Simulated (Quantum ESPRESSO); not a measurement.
# Bands by layer and vacuum level of monolayer HfNCl, part 2 of 2

Aim: the bands that angle-resolved photoemission would see on monolayer HfNCl, and the vacuum level.

Quantum ESPRESSO 7.5; DFT, PBEsol, plane waves, ultrasoft GBRV pseudopotentials, scalar-relativistic (the session's first sound run).

So far. Step 2 (The crystal that the slab is cut from): At this level the gap is 2.31 eV on the k-mesh of the self-consistent run, which can miss the band edges.

**7. With spin–orbit coupling: self-consistent run**

This step: DFT, PBEsol, plane waves, norm-conserving PseudoDojo pseudopotentials, with spin-orbit coupling (Quantum ESPRESSO 7.5).

Spin–orbit coupling splits and shifts levels of heavy atoms, so the bands are solved again with spinors.

Contents of scf.in:

```
&control
  calculation = 'scf'
  prefix = 'pes'
  outdir = './tmp'
  pseudo_dir = './pp'
  tprnfor = .true.
/
&system
  ibrav = 0
  nat = 6
  ntyp = 3
  ecutwfc = 84.0
  ecutrho = 336.0
  occupations = 'smearing'
  nbnd = 64
  smearing = 'fd'
  degauss = 0.00147
  noncolin = .true.
  lspinorb = .true.
/
&electrons
  conv_thr = 3.6e-08
  mixing_beta = 0.3
  electron_maxstep = 120
  mixing_mode = 'local-TF'
/
ATOMIC_SPECIES
Cl 35.4500 Cl.upf
Hf 178.4900 Hf.upf
N 14.0070 N.upf
CELL_PARAMETERS angstrom
 3.564586890 0.000000000 0.000000000
 -1.782293440 3.087021360 0.000000000
 0.000000000 0.000000000 21.205206970
ATOMIC_POSITIONS crystal
Cl 0.333333330 0.666666670 0.644364990
Hf 0.666666670 0.333333330 0.560629400
N 0.000000000 0.000000000 0.540145730
N 0.666666670 0.333333330 0.459854270
Hf 0.000000000 0.000000000 0.439370600
Cl 0.333333330 0.666666670 0.355635010
K_POINTS automatic
12 12 1 0 0 0
```

Run with:

```
> OMP_NUM_THREADS=1 mpirun -n 4 pw.x -nk 4 -in scf.in > scf.out
```

Elapsed: 7.2 min, on 4 MPI ranks of Intel Xeon 6975P-C (Granite Rapids), shared host.

This step gave:

```yaml
free_energy: -4539.4724 eV
fermi_energy: 0.7879 eV
gap_on_the_k_mesh: 2.352 eV
```

**8. With spin–orbit coupling: planar potential**

Contents of pp.in:

```
&inputpp
  prefix = 'pes'
  outdir = './tmp'
  filplot = 'v.dat'
  plot_num = 11
/
```

Contents of average.in:

```
1
v.dat
1.0
400
3
3.779
```

Run with:

```
> OMP_NUM_THREADS=1 pp.x -in pp.in > pp.out
> OMP_NUM_THREADS=1 average.x < average.in > average.out
```

Elapsed: 3.6 s, on 1 MPI rank.

Numbers from this step:

- ionisation potential, upper face: 6.667 eV
- upper vacuum level less the lowest empty level (Kohn–Sham affinity): 4.316 eV
- ionisation potential, lower face: 6.667 eV

From the valence-band maximum. Planar mean, electrostatic potential against z:

```
z (Å)  planar mean, electrostatic potential (eV)
  0.0                                       6.67
  0.5                                       6.67
  1.0                                       6.67
  1.5                                       6.67
  2.0                                       6.67
  2.5                                       6.67
  3.0                                       6.67
  3.5                                       6.67
  4.0                                       6.67
  4.5                                       6.67
  5.0                                       6.66
  5.5                                       6.63
  6.0                                       6.46
  6.5                                       5.48
  7.0                                      0.279
  7.5                                      -9.35
  8.0                                      -3.83
  8.5                                      -2.70
  9.0                                      -13.8
  9.5                                      -20.6
 10.0                                      -8.95
 10.5                                      0.959
 11.0                                      -3.14
 11.5                                      -17.7
 12.0                                      -18.4
 12.5                                      -6.18
 13.0                                      -1.60
 13.5                                      -8.69
 14.0                                      -4.42
 14.5                                       4.26
 15.0                                       6.24
 15.5                                       6.59
 16.0                                       6.65
 16.5                                       6.66
 17.0                                       6.67
 17.5                                       6.67
 18.0                                       6.67
 18.5                                       6.67
 19.0                                       6.67
 19.5                                       6.67
 20.0                                       6.67
 20.5                                       6.67
 21.0                                       6.67
```

**9. With spin–orbit coupling**

The bands are solved at chosen points on the fixed potential.

Contents of bands.in:

```
&control
  calculation = 'bands'
  prefix = 'pes'
  outdir = './tmp'
  pseudo_dir = './pp'
  verbosity = 'high'
/
&system
  ibrav = 0
  nat = 6
  ntyp = 3
  ecutwfc = 84.0
  ecutrho = 336.0
  occupations = 'smearing'
  nbnd = 64
  smearing = 'fd'
  degauss = 0.00147
  noncolin = .true.
  lspinorb = .true.
/
&electrons
  conv_thr = 3.6e-08
  mixing_beta = 0.3
  electron_maxstep = 120
  mixing_mode = 'local-TF'
  diago_full_acc = .true.
/
ATOMIC_SPECIES
Cl 35.4500 Cl.upf
Hf 178.4900 Hf.upf
N 14.0070 N.upf
CELL_PARAMETERS angstrom
 3.564586890 0.000000000 0.000000000
 -1.782293440 3.087021360 0.000000000
 0.000000000 0.000000000 21.205206970
ATOMIC_POSITIONS crystal
Cl 0.333333330 0.666666670 0.644364990
Hf 0.666666670 0.333333330 0.560629400
N 0.000000000 0.000000000 0.540145730
N 0.666666670 0.333333330 0.459854270
Hf 0.000000000 0.000000000 0.439370600
Cl 0.333333330 0.666666670 0.355635010
K_POINTS crystal
61
 0.33333333 0.33333333 0.00000000 1
 0.31666667 0.31666667 0.00000000 1
 0.30000000 0.30000000 0.00000000 1
 0.28333333 0.28333333 0.00000000 1
 0.26666667 0.26666667 0.00000000 1
 0.25000000 0.25000000 0.00000000 1
 ! [... 53 more points ...]
 0.34166667 0.31666667 0.00000000 1
 0.33333333 0.33333333 0.00000000 1
```

Run with:

```
> OMP_NUM_THREADS=1 mpirun -n 4 pw.x -nk 4 -in bands.in > bands.out
```

Run time: 12 min. Hardware: 4 MPI ranks; 47 min of CPU time.

Numbers from this step:

```
gap on the path              : 2.346 eV
least direct gap on the path : 2.433 eV
valence top on path          : 0.0052 eV
```

The electronic bands at the labelled points (eV, zero at the valence-band maximum; v1 is the highest filled band, c1 the lowest empty one):

```
  point     v4     v3     v2     v1    c1    c2
      K  -1.28  -1.28  -0.08  -0.08  2.35  2.35
halfway  -1.38  -1.38  -0.40  -0.40  3.69  3.69
      Γ  -1.18  -1.18   0.00   0.00  3.44  3.44
halfway  -1.29  -1.29  -0.34  -0.34  3.88  3.88
      M  -0.65  -0.65  -0.49  -0.49  3.56  3.56
halfway  -0.74  -0.74  -0.30  -0.30  2.79  2.79
      K  -1.28  -1.28  -0.08  -0.08  2.35  2.35
```

On this path the gap is indirect, 2.35 eV, with the valence top between K and Γ and the conduction bottom at K. The least direct gap is 2.43 eV.

**10. What came out**

```
ionisation potential          : 6.68 eV
electron affinity (Kohn–Sham) : 4.32 eV
```

**Reading.** The valence top of monolayer HfNCl lies 6.68 eV below the vacuum and the lowest empty level 4.32 eV without spin–orbit coupling (6.67 and 4.32 eV with it). The gap on the path is indirect, from a point between K and Γ to K; with spin–orbit coupling it is indirect, from a point between K and Γ to K, 2.35 eV. The structure comes from a computed Materials Project entry, not from a measurement. The in-plane lattice is the parent's, not this functional's own, and band edges are sensitive to such strain. The affinity uses the Kohn–Sham gap, which is too small, so the true affinity is lower and the true ionisation potential usually higher.

[Logs are printed without paths, hosts, clocks, repeated set-up lines and the standing remarks that a program may print on its own settings, such as how far it seeks lower states.]

[Hosts, paths, dates, database ids (printed as entryN), source tags and the programs' standing remarks are cut or masked in the printed files.]

[Maps of the electrostatic potential energy from the unnamed code leave out the sawtooth potential of an applied field or a dipole correction, so their vacuum need not be flat; work functions include it.]
